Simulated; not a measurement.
# V_Ca (+1) in a 54-atom cell of CaO (Fm-3m), part 2 of 2

Wanted: the geometry of V_Ca at charge +1 in CaO (Fm-3m), and the states that it brings. We take a cell of 54 host atoms with 1 Ca taken out.

Plane-wave PAW DFT, r2SCAN; relaxation and single points of a defect supercell at fixed charge in a uniform background.

So far: The starting structure; Relaxation, r2SCAN.

In doubt: warnings of the run leave room for a lower electronic state (step 2), so energies may not be the lowest and differences between runs may mislead.

## Step 2: Relaxation, r2SCAN (continued)

Level of this step: plane-wave PAW DFT, r2SCAN; relaxation of all atoms of a defect supercell at fixed charge in a uniform background; PAW set soft_1.

Relaxation path:

| step | energy less that of the first step (eV) | largest force component (eV/Å) |
| --- | --- | --- |
| 1 | 0.0000 | 1.2589 |
| 2 | -0.9780 | 0.6804 |
| 3 | -0.6680 | 0.7976 |
| 4 | -1.1868 | 0.1560 |
| 5 | -1.1966 | 0.0653 |
| 6 | -1.1987 | 0.0457 |
| 7 | -1.2003 | 0.0071 |

Relaxation step 3 was tried and not accepted.

The atoms that moved most (Å, from the sites as typed, ahead of the random displacement, the mean shift of all atoms taken out):

```csv
atom,dx,dy,dz,length
O46,-0.003,0.223,-0.002,0.223
O32,0.002,-0.217,0.001,0.217
O34,0.212,-0.001,-0.010,0.212
O50,-0.010,0.000,0.212,0.212
O44,-0.210,0.006,0.004,0.210
O28,0.004,0.005,-0.210,0.210
Ca15,-0.004,-0.032,-0.043,0.053
Ca52,-0.042,-0.032,-0.004,0.053
```

The largest force component ends at 0.0071 eV/Å, within the tolerance of 0.02 eV/Å. The energy fell by 1.20 eV, counted from the randomly displaced start.

The atoms nearest to the centre after the run:

```csv
atom,distance (Å)
O34,2.678
O50,2.679
O28,2.681
O44,2.684
O32,2.686
O46,2.693
Ca52,3.437
Ca15,3.439
Ca21,3.448
Ca35,3.448
Ca37,3.450
Ca47,3.450
Ca13,3.451
Ca9,3.451
Ca39,3.462
Ca33,3.465
```

## Step 3: Levels and charges at this geometry

Defect states can disperse in a cell of this size, so the energy is taken again at a 2×2×2 shifted mesh, on the relaxed structure. This run also reports how far each state near the gap is spread, and the spin density at the nuclei.

The sampling is now a 2×2×2 shifted mesh.

Contents of qp1_M1.point/input.yaml:

```yaml
crystal:
  checkpoint: "../qp1_M1.relax_smeared.run"
  host: checkpoint
total_charge: 1
basis:
  ecutwfc: 500
  xc_grid: 2
hamiltonian:
  xc: r2scan
  pseudopotentials: { kind: paw, paw: { folder: soft_1 } }
kpoints:
  mp_grid: { grid: [2, 2, 2], shift: [0.5, 0.5, 0.5] }
magnetization:
  spin_polarized: true
  initial_magnetization: 1
  spin_locking: { lock_magnetization: hard }
scf:
  occupations: { method: fermi_dirac, width: 0.01 }
  max_iter: 60
output:
  forces: true
  eigenvalues: true
  charged_corrections:
    epsilon: 3.85
    static_epsilon: 16.67
    defect_position: [0.666667, 0.666667, 0.333333]
  eigenstates: { localisation: true }
  populations: true
  efg: {}
checkpoint:
  read: "../qp1_M1.relax_smeared.run"
  write: "../qp1_M1.point.run"
  compress: false
  write_wavefunctions: false
  write_every: 100000
```

Run with:

```
$ dft run input.yaml --threads 4 --pin off --max-ram 15073MiB --backend cpu --events-out ev --progress --plain --runs-dir out
```

Numbers of over 12 decimals in the logs are rounded to 6 here.

Output:

```text
[...]
crystal.checkpoint: the structure is that of <dir>, a `relax` run, at its step 7: its result, under r2scan at a charge of 1 e; 53 atoms read, 0 with a starting moment; crystal.structure_sha256 for this input is
[...]
Crystal: 53 atoms, lattice volume = 813.366 Å³
Basis set: ecut = 500 eV, 20539 PW (Γ), exchange–correlation on 160×160×160 points (8 copies of the dense FFT grid, shifted against one another)
Bands: 264, of which v1, the nominal top of the filled ones, is band 211 counted from 1 (210 counted from 0)
Symmetry: 1 space group operations
[...]
k-points: 4 of 8 (time reversal used)
[...]
Stability of the state it starts from, as read at its close in the collinear treatment: not read, because the mixer in use, unlike msr1, does not test its closes by its own steps (another_mixer); its run was given moments
Starting moments: Σ|m| = 1 μB on 53 of 53 sites; this step starts from the density that it was given
[...]
SCF iter  42: F=-62813.582482 eV  HF=-62813.582482 eV  |F-HF|=6.45e-9  |Δ(HF+E_count)|=    0.00e0  Δρ=4.14e-7 (↑4.14e-7 ↓4.02e-7)  dr2=7.39e-9  dr2_τ=7.00e-11  dr2_m=3.54e-10  M=1.000 μB ∫|m|=2.317 μB  ethr=1.76e-12  ⟨swp⟩=1.8  Hψ=6110  notcnv=0
SCF 1 converged in 42 iterations: F = -62813.582482 eV  dr2 = 7.39e-9
[...]
SCF converged after 42 iterations
Stability not told: the SCF's own minimisation came to no verdict on its close, and a probe of this close did not settle it; the lowest value that the minimisation read is 1.3e-1 (residual 3.0e-2): no lower mode is shown, and none is ruled out
Magnetization: 1.0000 μB (211.0000 up, 210.0000 down)
Absolute magnetization: 2.3312 μB (∫|ρ↑−ρ↓|, with the PAW one-centre terms)
[...]
Per-site moments (μB) at R_I (Å): [(-0.00139958, 0.942035), (0.038282, 1.018143), (0.000264123, 1.018143), [... 50 left out ...]
Free energy (F): -62813.582482 eV
[...]
Internal energy: -62813.577429 eV  (E = F + TS)
E sigma→0 (E₀):  -62813.579956 eV
Entropy (-TS):   -0.005053 eV (-0.095 meV/atom)
Fermi energy:    5.894157 (↑ 5.887202, ↓ 5.930760) eV
[...]
--- Forces (eV/Å), atoms counted from 1 ---
  atom   1  Ca    -0.08399962     0.03517045    -0.06520105
  atom   2  O     -0.01288001     0.00048744    -0.00087272
  [... 12 atoms left out ...]
  atom  15  Ca     0.02589796    -0.04568343     0.05962261
  [... 5 atoms left out ...]
  atom  21  Ca     0.02899773    -0.00941346     0.01374493
  [... 6 atoms left out ...]
  atom  28  O     -0.03338598    -0.03251931     0.03995325
  [... 3 atoms left out ...]
  atom  32  O     -0.02035262     0.04573634    -0.03076313
  [... 1 atom left out ...]
  atom  34  O      0.00268998     0.00703682     0.03449256
  atom  35  Ca     0.10718456     0.00003804     0.00907915
  [... 8 atoms left out ...]
  atom  44  O      0.00947625    -0.03053672    -0.04838145
  [... 1 atom left out ...]
  atom  46  O      0.01783212    -0.05167336    -0.00306075
  [... 3 atoms left out ...]
  atom  50  O      0.02832792    -0.00787284     0.02426000
  [... 1 atom left out ...]
  atom  52  Ca     0.04967640    -0.01711530     0.02540893
  [... 1 atom left out ...]
  max |Σ_I F_I| component: 2.61e-2 eV/Å
--- PAW observables at the nuclei: V_zz in 10²¹ V/m², potentials from the cell's mean, atoms counted from 1 ---
  [... 28 lines on atoms farther from the defect left out ...]
  atom  15  Ca V_zz =    +0.943480   η = 0.5025   by run symmetry: allowed
            electrostatic potential = -2214.735409 V   contact ρ = 41613.474219 e/Å³   contact ρ_s (e/Å³): all electrons +0.017972, valence +0.018321
  [... 10 lines on atoms farther from the defect left out ...]
  atom  21  Ca V_zz =    +0.929505   η = 0.5743   by run symmetry: allowed
[...]
atom  28  O  V_zz =    +7.064156   η = 0.0476   by run symmetry: allowed
[...]
atom  32  O  V_zz =    +5.695468   η = 0.0734   by run symmetry: allowed
[...]
atom  34  O  V_zz =    +4.492231   η = 0.1249   by run symmetry: allowed
[...]
atom  35  Ca V_zz =    +0.946168   η = 0.5925   by run symmetry: allowed
[...]
atom  44  O  V_zz =    +5.758376   η = 0.0864   by run symmetry: allowed
[...]
atom  46  O  V_zz =    +2.964142   η = 0.1560   by run symmetry: allowed
[...]
atom  50  O  V_zz =    +4.600361   η = 0.1735   by run symmetry: allowed
[...]
atom  52  Ca V_zz =    +0.948291   η = 0.5247   by run symmetry: allowed
[...]
--- Charged-cell corrections in eV (Makov–Payne, q = +1.000 e, ε = 3.850 of the electrons, 16.670 with the ions) ---
[...]
E_corr1          = +0.578636  (monopole, q²α_M/2εL)
  F Makov-Payne    = n/a  (the rows are of the electrons' constant alone; dft place-levels tells what screens the charge)
[...]
--- Band table (eV; the first three rows and the last of 8) ---
[...]
[... further k-points left out ...]
--- Löwdin populations: 53 sites ---
  site symbol       q [e]    m [muB]
     0     Ca      8.3368     0.0012
     1      O      7.3046     0.0400
  [... 12 atoms left out ...]
    14     Ca      8.3333     0.0006
  [... 5 atoms left out ...]
    20     Ca      8.3328    -0.0030
  [... 6 atoms left out ...]
    27      O      7.1828     0.3161
  [... 3 atoms left out ...]
    31      O      7.2026     0.2711
  [... 1 atom left out ...]
    33      O      7.2185     0.2227
    34     Ca      8.3323    -0.0029
  [... 8 atoms left out ...]
    43      O      7.1989     0.2739
  [... 1 atom left out ...]
    45      O      7.2499     0.1670
  [... 3 atoms left out ...]
    49      O      7.2216    -0.2089
  [... 1 atom left out ...]
    51     Ca      8.3336    -0.0025
  [... 1 atom left out ...]
  spilling = 0.017293 (of n_electrons = 421.000000)
```

Elapsed: 49 min, on 4 threads of Arm Neoverse V2, shared host; peak memory 8.4 GiB.

Under r2SCAN at a 2×2×2 shifted mesh the largest force component on this structure is 0.12 eV/Å, so it isn't at rest in these settings.

States next to the filling edge at the first k-point, on the run's own zero (eigenstates.tsv). The participation number counts the atoms that a state is spread over, of 53; bands count from 0.

```csv
spin,band,energy (eV),occupation,participation,largest share on,share
down,204,5.702,1.00,19.5,O2,0.11
down,205,5.723,1.00,17.7,O46,0.16
down,206,5.766,1.00,15.1,O34,0.17
down,207,5.832,1.00,20.3,O28,0.13
down,208,5.885,0.99,15.3,O46,0.18
down,209,5.901,0.95,12.3,O34,0.22
down,210,6.034,0.00,12.7,O28,0.21
down,211,6.075,0.00,11.4,O44,0.18
down,212,10.888,0.00,41.5,Ca5,0.04
down,213,10.934,0.00,41.7,Ca27,0.04
down,214,10.944,0.00,41.9,Ca27,0.04
up,204,5.620,1.00,23.2,O48,0.08
up,205,5.651,1.00,23.6,O2,0.07
up,206,5.661,1.00,24.2,O18,0.08
up,207,5.676,1.00,23.0,O18,0.08
up,208,5.776,1.00,20.7,O50,0.13
up,209,5.814,1.00,8.2,O50,0.32
up,210,5.944,0.00,26.0,O51,0.05
up,211,5.977,0.00,16.0,O50,0.19
up,212,10.889,0.00,41.5,Ca5,0.04
up,213,10.934,0.00,41.6,Ca27,0.04
up,214,10.943,0.00,41.9,Ca27,0.04
```

Valence electrons by atom (Löwdin), nearest atoms first, with the excess over far atoms of the same element, which can also hold differences between inequivalent host sites (the log counts sites from 0):

```csv
atom,distance from the centre (Å),electrons,excess
O34,2.68,7.218,-0.089
O50,2.68,7.222,-0.085
O28,2.68,7.183,-0.124
O44,2.68,7.199,-0.108
O32,2.69,7.203,-0.104
O46,2.69,7.250,-0.057
Ca52,3.44,8.334,-0.007
Ca15,3.44,8.333,-0.007
```

The largest moments in the atoms' spheres: O28 0.29, O44 0.25, O32 0.24, O34 0.20, O50 -0.19, O46 0.15 μB.

From the caveats of place-levels on the r2SCAN run of this state at a 2×2×2 shifted mesh, each cut to its opening words:

- charge +1 (1 μB): it parts from the run at its places by a charge that spreads by about 2 Å along one vector (1.5 Å or more is wide), by the spins about the atoms, where the [...]
- charge +1 (1 μB): a band-filling correction moves a carrier to the host's band edge, which changes its energy by -0.162 eV
- charge +1 (1 μB): its alignment with the host at atomic sites is doubtful: the cell is too small to show whether the defect's potential has decayed: take a larger one
- charge +1 (1 μB): its moments are held at its close (magnetization.spin_locking), by a field of 0.022 eV a Bohr magneton, and its energy and levels are of the state that this [...]
- charge +1 (1 μB): flagged: stability check not made

## Step 4: Summary of results

* charge: +1
* total moment: 1.00 μB, locked in the input
* energy gained in the first finished relaxation of this state as set up: 1.20 eV, from the randomly displaced start
* largest displacement from the ideal sites: 0.22 Å
* atoms nearest to the centre: O 2.68, O 2.68, O 2.68, O 2.68, O 2.69, O 2.69 Å
* states at the filling edge: filled in part
* largest moment in an atom's sphere: 0.29 μB on O28

**Reading.** At charge +1 the cell relaxes by 1.20 eV from its start (a figure that depends in part on that start) in its first finished relaxation; after the last one (r2SCAN) atoms stand up to 0.22 Å from the ideal sites. place-levels (r2SCAN) holds charge +1 at 1 μB, and puts (+1/0) at -0.04 eV (with band filling) above the valence top, with a gap of 4.20 eV. The energy fell by 1.200 eV from the randomly displaced start; against the sites as typed, O46 ends farthest off, by 0.22 Å, once the mean shift is taken out. Against a neutral run at the same places, place-levels reads the difference in charge as wide (1.96 Å where it is widest against the cell, wide from 1.48 Å); the carrier so read can be that of either run. Under r2SCAN at a 2×2×2 shifted mesh, some levels at the filling edge are filled in part, under a smearing of 0.01 eV. Under r2SCAN at a 2×2×2 shifted mesh, the place-levels run that reads this state adds a band-filling term of -0.16 eV, which it does where it finds carriers beyond a band edge of the host. Fixed occupations did not converge here, and a width of 0.01 eV did. Keep in mind: r2SCAN makes the gap too small and tends to spread out bound carriers; force components of up to 0.12 eV/Å remain in a run at the final settings.

[Logs are printed without paths, hosts, clocks, repeated set-up lines and the standing remarks that a program may print on its own settings, such as how far it seeks lower states.]

[Hosts, paths, dates, database ids (printed as entryN), source tags and the programs' standing remarks are cut or masked in the printed files.]

[A defect's name tells the site on which it was built; relaxed atoms can leave that site.]

[For some hosts the program warned that the k-mesh of the response run may be too coarse for force constants and the static dielectric constant; such warnings are not shown here.]
